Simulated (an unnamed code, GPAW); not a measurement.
# Li2Ti3O7 (P2_1/m): the host for defect calculations, part 3 of 3

Before any defect goes in: Li2Ti3O7 (P2_1/m) at rest, and how it screens a charge.

unnamed code; plane-wave PAW DFT, PBEsol; relaxation of the host's cell and atoms (the session's first sound run).

So far. Step 3 (Dielectric tensors of the host): The principal values of the electronic dielectric tensor are 4.16, 5.24 and 5.46. The principal values of the static dielectric tensor are 11.23, 23.43 and 33.86.

## Step 5: Defect free supercell relaxed from displaced atoms

This step: plane-wave PAW DFT, PBEsol; relaxation of the defect-free supercell from random displacements, a test of the host's stability (unnamed code).

Input file pristine.rattled/input.yaml:

```yaml
crystal:
  lattice:
    - [7.519551358, 0.0, 0.0053965529]
    - [0.0, 7.4513593081, 0.0]
    - [-1.2105907647, 0.0, 9.2392814742]
  atoms:
    - { symbol: Li, position: [0.6004740404, 0.375, 0.8259252799] }
    - { symbol: Li, position: [0.3995259596, 0.125, 0.1740747201] }
    - { symbol: Li, position: [0.424624653, 0.375, 0.4053560805] }
    - { symbol: Li, position: [0.575375347, 0.125, 0.5946439195] }
    - { symbol: Ti, position: [0.1642580811, 0.375, 0.9679213865] }
    - { symbol: Ti, position: [0.8357419189, 0.125, 0.0320786135] }
    - { symbol: Ti, position: [0.2656436852, 0.375, 0.6593168227] }
    - { symbol: Ti, position: [0.7343563148, 0.125, 0.3406831773] }
    - { symbol: Ti, position: [0.0513192327, 0.375, 0.2786431231] }
    - { symbol: Ti, position: [0.9486807673, 0.125, 0.7213568769] }
    - { symbol: O, position: [0.2561550687, 0.375, 0.1643142731] }
    - { symbol: O, position: [0.7438449313, 0.125, 0.8356857269] }
    - { symbol: O, position: [0.1775086704, 0.375, 0.4501013307] }
    - { symbol: O, position: [0.8224913296, 0.125, 0.5498986693] }
    - { symbol: O, position: [0.4910311643, 0.375, 0.6246303796] }
    - { symbol: O, position: [0.5089688357, 0.125, 0.3753696204] }
    - { symbol: O, position: [0.3538621883, 0.375, 0.8720554038] }
    - { symbol: O, position: [0.6461378117, 0.125, 0.1279445962] }
    - { symbol: O, position: [0.0073700515, 0.375, 0.7580077252] }
    - { symbol: O, position: [0.9926299485, 0.125, 0.2419922748] }
    - { symbol: O, position: [0.8032625304, 0.375, 0.3349441874] }
    - { symbol: O, position: [0.1967374696, 0.125, 0.6650558126] }
    - { symbol: O, position: [0.9051695791, 0.375, 0.0482977357] }
    - { symbol: O, position: [0.0948304209, 0.125, 0.9517022643] }
    - { symbol: Li, position: [0.6004740404, 0.875, 0.8259252799] }
    - { symbol: Li, position: [0.3995259596, 0.625, 0.1740747201] }
    - { symbol: Li, position: [0.424624653, 0.875, 0.4053560805] }
    - { symbol: Li, position: [0.575375347, 0.625, 0.5946439195] }
    - { symbol: Ti, position: [0.1642580811, 0.875, 0.9679213865] }
    - { symbol: Ti, position: [0.8357419189, 0.625, 0.0320786135] }
    - { symbol: Ti, position: [0.2656436852, 0.875, 0.6593168227] }
    - { symbol: Ti, position: [0.7343563148, 0.625, 0.3406831773] }
    - { symbol: Ti, position: [0.0513192327, 0.875, 0.2786431231] }
    - { symbol: Ti, position: [0.9486807673, 0.625, 0.7213568769] }
    - { symbol: O, position: [0.2561550687, 0.875, 0.1643142731] }
    - { symbol: O, position: [0.7438449313, 0.625, 0.8356857269] }
    - { symbol: O, position: [0.1775086704, 0.875, 0.4501013307] }
    - { symbol: O, position: [0.8224913296, 0.625, 0.5498986693] }
    - { symbol: O, position: [0.4910311643, 0.875, 0.6246303796] }
    - { symbol: O, position: [0.5089688357, 0.625, 0.3753696204] }
    - { symbol: O, position: [0.3538621883, 0.875, 0.8720554038] }
    - { symbol: O, position: [0.6461378117, 0.625, 0.1279445962] }
    - { symbol: O, position: [0.0073700515, 0.875, 0.7580077252] }
    - { symbol: O, position: [0.9926299485, 0.625, 0.2419922748] }
    - { symbol: O, position: [0.8032625304, 0.875, 0.3349441874] }
    - { symbol: O, position: [0.1967374696, 0.625, 0.6650558126] }
    - { symbol: O, position: [0.9051695791, 0.875, 0.0482977357] }
    - { symbol: O, position: [0.0948304209, 0.625, 0.9517022643] }
basis:
  ecutwfc: 420
  xc_grid: 2
hamiltonian:
  xc: pbesol
kpoints:
  mp_grid: { grid: [1, 1, 1] }
scf:
  occupations: { method: fermi_dirac, width: 0.01 }
  max_iter: 80
output:
  forces: true
relax:
  f_tol: 0.01
  max_steps: 120
  random_displacement: { amplitude: 0.08, seed: 1517 }
```

The run is started by

```
> dft run input.yaml --threads 8 --pin off --max-ram 14131MiB --backend cpu --events-out ev --progress --plain --runs-dir out
```

Numbers of over 12 decimals in the logs are rounded to 6 here.

The log of the run:

```text
[...]
Crystal: 48 atoms, lattice volume = 517.734 Å³
Basis set: ecut = 420 eV, 10139 PW (Γ), exchange–correlation on 108×100×128 points (8 copies of the dense FFT grid, shifted against one another)
Bands: 216, of which v1, the nominal top of the filled ones, is band 168 counted from 1 (167 counted from 0)
Symmetry: 1 space group operations
k-points: 1
[...]
SCF iter   1: F=—  HF=-47080.817673 eV  |F-HF|=—  |Δ(HF+E_count)|=         —  Δρ=1.81e-2  dr2=1.51e0  ethr=1.77e-3  ⟨swp⟩=6.0  Hψ=772  notcnv=0  defer=24
[...]
SCF iter   9: F=-47080.508575 eV  HF=-47080.508576 eV  |F-HF|=8.28e-7  |Δ(HF+E_count)|=   3.97e-7  Δρ=1.79e-5  dr2=2.26e-6  ethr=7.44e-10  ⟨swp⟩=2.0  Hψ=653  notcnv=0
SCF 1 converged in 9 iterations: F = -47080.508575 eV  dr2 = 2.26e-6
[...]
relax step   1: F+E_penalty+E_count = -47080.50857514 eV  Δ(F+E_penalty+E_count) = +0.000e0 eV  max|allowed force component| = 3.444e0 eV/Å  Δτ_max = 0.0000 Å  (9 SCF iters, dr2 threshold 2.50e-6 eV, accepted)
[...]
relax step   2: F+E_penalty+E_count = -47082.51711802 eV  Δ(F+E_penalty+E_count) = -2.009e0 eV  max|allowed force component| = 1.430e0 eV/Å  Δτ_max = 0.0853 Å  (8 SCF iters, dr2 threshold 1.00e-4 eV, accepted)
relax step   3: F+E_penalty+E_count = -47082.66203198 eV  Δ(F+E_penalty+E_count) = -1.449e-1 eV  max|allowed force component| = 1.383e0 eV/Å  Δτ_max = 0.1283 Å  (8 SCF iters, dr2 threshold 1.00e-4 eV, accepted)
relax step   4: F+E_penalty+E_count = -47082.91429047 eV  Δ(F+E_penalty+E_count) = -2.523e-1 eV  max|allowed force component| = 4.050e-1 eV/Å  Δτ_max = 0.2000 Å  (7 SCF iters, dr2 threshold 1.00e-4 eV, accepted)
relax step   5: F+E_penalty+E_count = -47083.02545031 eV  Δ(F+E_penalty+E_count) = -1.112e-1 eV  max|allowed force component| = 9.235e-2 eV/Å  Δτ_max = 0.0959 Å  (8 SCF iters, dr2 threshold 1.41e-5 eV, accepted)
relax step   6: F+E_penalty+E_count = -47083.02682172 eV  Δ(F+E_penalty+E_count) = -1.371e-3 eV  max|allowed force component| = 7.856e-2 eV/Å  Δτ_max = 0.0296 Å  (9 SCF iters, dr2 threshold 5.33e-7 eV, accepted)
relax step   7: F+E_penalty+E_count = -47083.03262463 eV  Δ(F+E_penalty+E_count) = -5.803e-3 eV  max|allowed force component| = 2.866e-2 eV/Å  Δτ_max = 0.0130 Å  (8 SCF iters, dr2 threshold 3.86e-7 eV, accepted)
relax step   8: F+E_penalty+E_count = -47083.03288259 eV  Δ(F+E_penalty+E_count) = -2.580e-4 eV  max|allowed force component| = 9.296e-3 eV/Å  Δτ_max = 0.0038 Å  (6 SCF iters, dr2 threshold 1.09e-7 eV, accepted)
[...]
SCF iter   3: F=-47083.032883 eV  HF=-47083.032883 eV  |F-HF|=5.57e-9  |Δ(HF+E_count)|=   1.06e-8  Δρ=1.69e-6  dr2=2.19e-8  ethr=1.32e-11  ⟨swp⟩=2.0  Hψ=547  notcnv=0
SCF 9 converged in 3 iterations: F = -47083.032883 eV  dr2 = 2.19e-8
relax step   9: F+E_penalty+E_count = -47083.03288263 eV  Δ(F+E_penalty+E_count) = -3.483e-8 eV  max|allowed force component| = 9.284e-3 eV/Å  Δτ_max = 0.0000 Å  (3 SCF iters, accepted)
SCF converged after 3 iterations
Free energy (F): -47083.032883 eV
[...]
Internal energy: -47083.032883 eV  (E = F + TS)
E sigma→0 (E₀):  -47083.032883 eV
Fermi energy:    7.559410 eV
[...]
--- Forces (eV/Å), atoms counted from 1 ---
  atom   1  Li     0.00064039     0.00006064    -0.00154554
  atom   2  Li    -0.00024986    -0.00041393     0.00166608
  atom   3  Li     0.00092008    -0.00011287     0.00147129
  atom   4  Li     0.00045089    -0.00005663    -0.00210292
  atom   5  Ti    -0.00403910     0.00050592     0.00014987
  atom   6  Ti     0.00241582     0.00009647     0.00080529
  atom   7  Ti     0.00327743    -0.00082809    -0.00856965
  atom   8  Ti    -0.00371919     0.00055528     0.00758591
  atom   9  Ti     0.00205782    -0.00161168     0.00490647
  atom  10  Ti    -0.00416583    -0.00017337    -0.00509405
  atom  11  O      0.00095320     0.00045804     0.00190995
  atom  12  O     -0.00036577     0.00031820    -0.00320561
  atom  13  O     -0.00042625    -0.00077244    -0.00293854
  atom  14  O      0.00114517     0.00030543     0.00583215
  atom  15  O     -0.00025636    -0.00003489     0.00137123
  atom  16  O     -0.00040988     0.00023632    -0.00154646
  atom  17  O     -0.00205058    -0.00040830     0.00108690
  atom  18  O      0.00192070     0.00016854    -0.00133941
  atom  19  O      0.00062196     0.00036314     0.00006690
  atom  20  O     -0.00101537     0.00066336    -0.00015561
  atom  21  O     -0.00117896     0.00061544    -0.00228373
  atom  22  O      0.00100963    -0.00089747     0.00133517
  atom  23  O      0.00151981    -0.00045606     0.00163437
  atom  24  O     -0.00070787     0.00093439    -0.00202105
  atom  25  Li     0.00134242     0.00023250    -0.00144512
  atom  26  Li    -0.00020507     0.00019311     0.00169915
  atom  27  Li     0.00071173    -0.00008880     0.00221330
  atom  28  Li     0.00026244     0.00035838    -0.00166532
  atom  29  Ti    -0.00220656     0.00092533    -0.00077657
  atom  30  Ti     0.00272903     0.00075114     0.00076557
  atom  31  Ti     0.00249395    -0.00107329    -0.00928479
  atom  32  Ti    -0.00392928     0.00029979     0.00849233
  atom  33  Ti     0.00287654    -0.00098190     0.00379599
  atom  34  Ti    -0.00386241     0.00017778    -0.00453331
  atom  35  O      0.00059996    -0.00043555     0.00318328
  atom  36  O     -0.00014881     0.00035892    -0.00332348
  atom  37  O      0.00010436    -0.00098386    -0.00366564
  atom  38  O      0.00083790     0.00030682     0.00484550
  atom  39  O     -0.00043113    -0.00031810     0.00189278
  atom  40  O     -0.00032692    -0.00032623    -0.00205596
  atom  41  O     -0.00193921    -0.00050810     0.00290179
  atom  42  O      0.00212751     0.00061732    -0.00198358
  atom  43  O      0.00102717    -0.00024443     0.00041127
  atom  44  O     -0.00116699     0.00074139    -0.00006138
  atom  45  O     -0.00072408     0.00038435    -0.00188627
  atom  46  O      0.00088492    -0.00037691     0.00123418
  atom  47  O      0.00133994     0.00028319     0.00203779
  atom  48  O     -0.00072369     0.00019357    -0.00184296
  max |Σ_I F_I| component: 3.24e-5 eV/Å
--- Relaxed structure (9 steps of the walk, 9 accepted, 0 SCFs on fresh bases) ---
  F+E_penalty+E_count = -47083.03288263 eV   max|allowed force component| = 9.284e-3 eV/Å
  atoms:
    - { symbol: Li, position: [0.598514, 0.374653, 0.826553] }
    - { symbol: Li, position: [0.399990, 0.124686, 0.177157] }
    - { symbol: Li, position: [0.426186, 0.374657, 0.407313] }
    - { symbol: Li, position: [0.572285, 0.124667, 0.596414] }
    - { symbol: Ti, position: [0.165045, 0.374635, 0.968829] }
    - { symbol: Ti, position: [0.833465, 0.124642, 0.034877] }
    - { symbol: Ti, position: [0.263439, 0.374698, 0.658185] }
    - { symbol: Ti, position: [0.735067, 0.124637, 0.345535] }
    - { symbol: Ti, position: [0.051506, 0.374673, 0.278907] }
    - { symbol: Ti, position: [0.947004, 0.124656, 0.724800] }
    - { symbol: O, position: [0.255121, 0.374627, 0.165385] }
    - { symbol: O, position: [0.743382, 0.124659, 0.838330] }
    - { symbol: O, position: [0.179250, 0.374710, 0.450871] }
    - { symbol: O, position: [0.819252, 0.124636, 0.552833] }
    - { symbol: O, position: [0.489860, 0.374670, 0.625423] }
    - { symbol: O, position: [0.508644, 0.124658, 0.378292] }
    - { symbol: O, position: [0.352799, 0.374682, 0.871125] }
    - { symbol: O, position: [0.645719, 0.124636, 0.132595] }
    - { symbol: O, position: [0.004718, 0.374660, 0.762184] }
    - { symbol: O, position: [0.993797, 0.124647, 0.241532] }
    - { symbol: O, position: [0.805359, 0.374633, 0.338533] }
    - { symbol: O, position: [0.193164, 0.124695, 0.665202] }
    - { symbol: O, position: [0.902782, 0.374645, 0.050392] }
    - { symbol: O, position: [0.095714, 0.124640, 0.953328] }
    - { symbol: Li, position: [0.598480, 0.874641, 0.826554] }
    - { symbol: Li, position: [0.399984, 0.624619, 0.177165] }
    - { symbol: Li, position: [0.426165, 0.874666, 0.407269] }
    - { symbol: Li, position: [0.572284, 0.624659, 0.596395] }
    - { symbol: Ti, position: [0.165017, 0.874635, 0.968843] }
    - { symbol: Ti, position: [0.833461, 0.624628, 0.034877] }
    - { symbol: Ti, position: [0.263453, 0.874701, 0.658198] }
    - { symbol: Ti, position: [0.735064, 0.624630, 0.345527] }
    - { symbol: Ti, position: [0.051490, 0.874672, 0.278920] }
    - { symbol: Ti, position: [0.947005, 0.624658, 0.724798] }
    - { symbol: O, position: [0.255114, 0.874654, 0.165380] }
    - { symbol: O, position: [0.743378, 0.624637, 0.838334] }
    - { symbol: O, position: [0.179223, 0.874716, 0.450880] }
    - { symbol: O, position: [0.819256, 0.624627, 0.552838] }
    - { symbol: O, position: [0.489861, 0.874678, 0.625407] }
    - { symbol: O, position: [0.508645, 0.624658, 0.378302] }
    - { symbol: O, position: [0.352761, 0.874686, 0.871098] }
    - { symbol: O, position: [0.645716, 0.624596, 0.132607] }
    - { symbol: O, position: [0.004688, 0.874663, 0.762174] }
    - { symbol: O, position: [0.993807, 0.624648, 0.241531] }
    - { symbol: O, position: [0.805337, 0.874631, 0.338519] }
    - { symbol: O, position: [0.193166, 0.624689, 0.665204] }
    - { symbol: O, position: [0.902770, 0.874637, 0.050377] }
    - { symbol: O, position: [0.095717, 0.624642, 0.953330] }
```

Run time: 9 s. Hardware: 8 threads of Intel Xeon Platinum 8488C (Sapphire Rapids), shared host; peak memory 0.76 GiB; 54 s of CPU time.

The steps of the relaxation:

```tsv
step	energy less that of the first step (eV)	largest force component (eV/Å)
1	0.0000	3.4436
2	-2.0085	1.4300
3	-2.1535	1.3826
4	-2.4057	0.4050
5	-2.5169	0.0923
6	-2.5182	0.0786
7	-2.5240	0.0287
8	-2.5243	0.0093
9	-2.5243	0.0093
```

The atoms that moved most (Å, from the sites as typed, ahead of the random displacement, the mean shift of all atoms taken out):

```tsv
atom	dx	dy	dz	length
Ti8	0.007	0.000	0.028	0.029
Ti32	0.007	0.000	0.028	0.029
Ti7	-0.007	0.000	-0.028	0.029
Ti31	-0.007	0.000	-0.028	0.028
O44	0.017	0.000	-0.021	0.028
O20	0.017	0.000	-0.021	0.027
O43	-0.017	0.000	0.021	0.027
O19	-0.017	0.000	0.021	0.027
```

The relaxation ends 53 meV an atom lower than the displaced start, with a largest force component of 0.0093 eV/Å.

## Step 6: Summary of results

| Item | Value |
| --- | --- |
| primitive cell vectors, lengths | 7.520, 3.726, 9.318 Å |
| electronic dielectric constant | principal values (4.16, 5.24, 5.46) |
| static dielectric constant | principal values (11.23, 23.43, 33.86) |
| gap on the k-mesh of the response run (PBEsol) | 3.14 eV |
| symmetric supercell less the displaced and relaxed one | 0.032 eV |

Step 5: The energy fell by 2.524 eV from the randomly displaced start; against the sites as typed, Ti8 ends farthest off, by 0.03 Å, once the mean shift is taken out. The displaced cell ends a little lower than the symmetric single point, which was not relaxed at these k-points, and keeps its space group, so no other structure shows. The k-mesh can miss the band edges, so this gap is an upper bound at this level. All at zero temperature.

[Logs are printed without paths, hosts, clocks, repeated set-up lines and the standing remarks that a program may print on its own settings, such as how far it seeks lower states.]

[Hosts, paths, dates, database ids (printed as entryN), source tags and the programs' standing remarks are cut or masked in the printed files.]

[Runs of the host that timed out are not shown.]

[For some hosts the program warned that the k-mesh of the response run may be too coarse for force constants and the static dielectric constant; such warnings are not always shown.]
